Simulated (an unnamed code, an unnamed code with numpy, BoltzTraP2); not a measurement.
# AlN: polar coupling, polarons and model mobilities, part 2 of 2

Aim: how strongly do carriers in AlN couple to the lattice, and what mobility can be expected? The cell was relaxed beforehand at this level; its volume lies 4.2 % under that of the starting entry.

unnamed code; DFT LDA, scalar-relativistic, plane waves, PAW.

So far. Step 4 (Deformation potentials): One per cent more volume, by uniform scaling, moves the gap of 3.62 eV by -73 meV. Step 5 (Linear response at Γ): The ions raise the dielectric constant from 4.57 to 18.3, as means over the axes. At Γ itself the modes leave out the LO-TO term; with it the longitudinal polar modes lie above their transverse partners.

## 6. Models fed with these numbers (continued)

Parabolic valleys; elastic rates added, polar scattering with in-scattering (Rode's ladder). Holes at 300 K, model:

```
n = N_ionised (cm^-3)  mobility (cm²/Vs)  |S| (uV/K)  conductivity (S/cm)  power factor (uW/cm K²)
              1.00e15                469        1001               0.0752                   0.0754
              1.00e16                464         803                0.743                     0.48
              1.00e17                432         609                 6.93                     2.57
              1.00e18                329         422                 52.7                     9.39
              1.00e19                182         231                  292                     15.5
              1.00e20               82.1          65                 1310                     5.64
```

Isotropic Froehlich model, one effective LO mode; binding, v, w, mass and radius near 0 K, while the mobility takes v and w at 300 K. Polarons, by row:

```
 carrier  Froehlich alpha  alpha hw (meV)  Feynman binding energy (meV)     v     w  model mass v²/w² (band masses)  radius (Å)  Hellwarth mobility at 300 K (cm²/Vs)
electron             1.06             117                           119  3.07  2.81                            1.19        24.8                                   251
    hole             1.44             159                           163  3.12  2.75                            1.28        15.5                                   105
```

300 K, model. The mobility by carriers; values in cm²/Vs:

```
carriers (cm^-3)  electron, mobility  hole, mobility
          1.0e15                1040             469
          1.0e16                1010             464
          1.0e17                 912             432
          1.0e18                 636             329
          1.0e19                 315             182
          1.0e20                 180            82.1
```

Models at n = N_ionised = 1e16 cm^-3; no intervalley or optical deformation scattering. Electron mobility against temperature; values in cm²/Vs:

```
temperature (K)  Hellwarth polaron  acoustic  polar optical  impurity  total
            100              4.8e5     56700          5.9e6     32600  15600
            150               9780     30900          86400     52500  12200
            200               1500     20100          10400     74300   5480
            300                251     10900           1170     1.2e5   1010
            400                107      7090            365     1.8e5    341
            500               65.7      5080            174     2.3e5    166
            700                 38      3060           71.6     3.6e5   69.7
```

Models at n = N_ionised = 1e16 cm^-3; no intervalley or optical deformation scattering. Table of hole mobility by temperature; values in cm²/Vs:

```
temperature (K)  Hellwarth polaron  acoustic  polar optical  impurity  total
            100              2.0e5     24000          2.7e6     24900   8940
            150               4100     13100          39500     40500   6210
            200                628      8480           4750     57700   2590
            300                105      4620            535     96000    464
            400               44.8      3000            167     1.4e5    156
            500               27.4      2150           79.3     1.8e5   75.8
            700               15.9      1290           32.7     2.9e5   31.8
```

Formulas: α = (e²/4πε₀ħ)(1/ε∞ − 1/ε₀)√(m/2ħω) with the density-of-states mass of one valley; Feynman's variational v and w at temperature (Ōsaka), with Hellwarth's mobility on the conductivity mass; acoustic rate ∝ D² kT g(E)/C; Brooks–Herring impurities; elastic rates added at each energy, and the polar term solved with its in-scattering on Rode's ladder of energies E ± ħω; hydrogenic level 13.6 eV · m/ε₀² on the conductivity mass. The relaxation-time rows were computed again from the same inputs, since a first pass had left out the in-scattering and read low.

The models took:

| Item | Value |
| --- | --- |
| masses from | DFT LDA, scalar-relativistic, plane waves, PAW  |
| coupling from | DFT LDA, scalar-relativistic, plane waves, PAW  |
| ε∞ | 4.571  |
| ε static | 18.27  |
| LO energy | 110.4 meV, effective (Hellwarth-Biaggio B) |
| longitudinal modulus | 356.9 GPa |
| potential reference | electrostatic potential at the nuclei  |
| electron DOS mass | 0.34 m_e, one valley and band |
| electron conductivity mass | 0.339 m_e |
| electron valleys or bands | 1  |
| electron deformation potential | 5.45 eV (0.5 at least) |
| hole DOS mass | 0.628 m_e, one valley and band |
| hole conductivity mass | 0.546 m_e |
| hole valleys or bands | 1  |
| hole deformation potential | 4.17 eV (0.5 at least) |

## 7. What came out

| Item | Value |
| --- | --- |
| electron polaron | α = 1.06, binding 119 meV, Hellwarth mobility (polar modes) 251 cm²/Vs at 300 K |
| hole polaron | α = 1.44, binding 163 meV, Hellwarth mobility (polar modes) 105 cm²/Vs at 300 K |
| electron mobility, model, 300 K, 1e17 cm⁻³ | 912 cm²/Vs |
| hole mobility, model, 300 K, 1e17 cm⁻³ | 432 cm²/Vs |
| electron hydrogenic level | 13.8 meV, effective-mass donor or acceptor, conductivity mass and static constant |
| electron bohr radius | 28.5 Å |
| hole hydrogenic level | 22.3 meV, effective-mass donor or acceptor, conductivity mass and static constant |
| hole bohr radius | 17.7 Å |
| Fröhlich estimate of the gap shift | -276 meV, zero-point, weak-coupling estimate |
| Wannier exciton binding | 136, 8.52 meV, with eps_inf and with eps_static |

What this shows: The relaxation-time mobilities include in-scattering, computed again from the inputs after a first pass without it. Both carriers couple with intermediate strength, and form large polarons of raised mass. The continuum model cannot tell whether a carrier traps itself on a few atoms, as holes do in many halides and oxides. Two models stand side by side: the polaron model dresses the carrier and counts polar modes alone, while the relaxation-time model keeps the bare mass and adds acoustic and impurity scattering, so their mobilities need not agree. Hellwarth's formula also reads low where kT is well under the phonon energy, by about 3kT/2ħω. For electrons at 300 K and 1e16 cm⁻³ the polar optical scattering limits the model's mobility. For holes at 300 K and 1e16 cm⁻³ the polar optical scattering limits the model's mobility. These are closed-form models on parabolic, isotropic bands, good for trends. They leave out intervalley, optical deformation and piezoelectric scattering, so where polar coupling is weak the mobilities can be several times too high, for holes up to ten times. Semilocal functionals usually give gaps that are too small, and light masses that are too light along with them. Below cubic symmetry pressure strains the axes unequally, so the pressure coefficient is built from the potentials along the axes and differs from −a/B.

Wall times in the study that this comes from, which may hold more runs than are used here (unnamed code, LDA, AlN, 4 atoms, k-mesh 9×9×6, cutoff 420 eV), all on 2 threads of Arm Neoverse V2, shared host:

| run | wall time |
| --- | --- |
| cell relaxation | 1.4 s |
| SCF and states at listed k-points, from a saved state | 2.2 s |
| DFPT phonons | 32 s |

[Launcher and loader lines and one remark on files are left out of these logs.]

[Logs are printed without paths, hosts, clocks, repeated set-up lines and the standing remarks that a program may print on its own settings, such as how far it seeks lower states.]

[Hosts, paths, dates, database ids (printed as entryN), source tags and the programs' standing remarks are cut or masked in the printed files.]
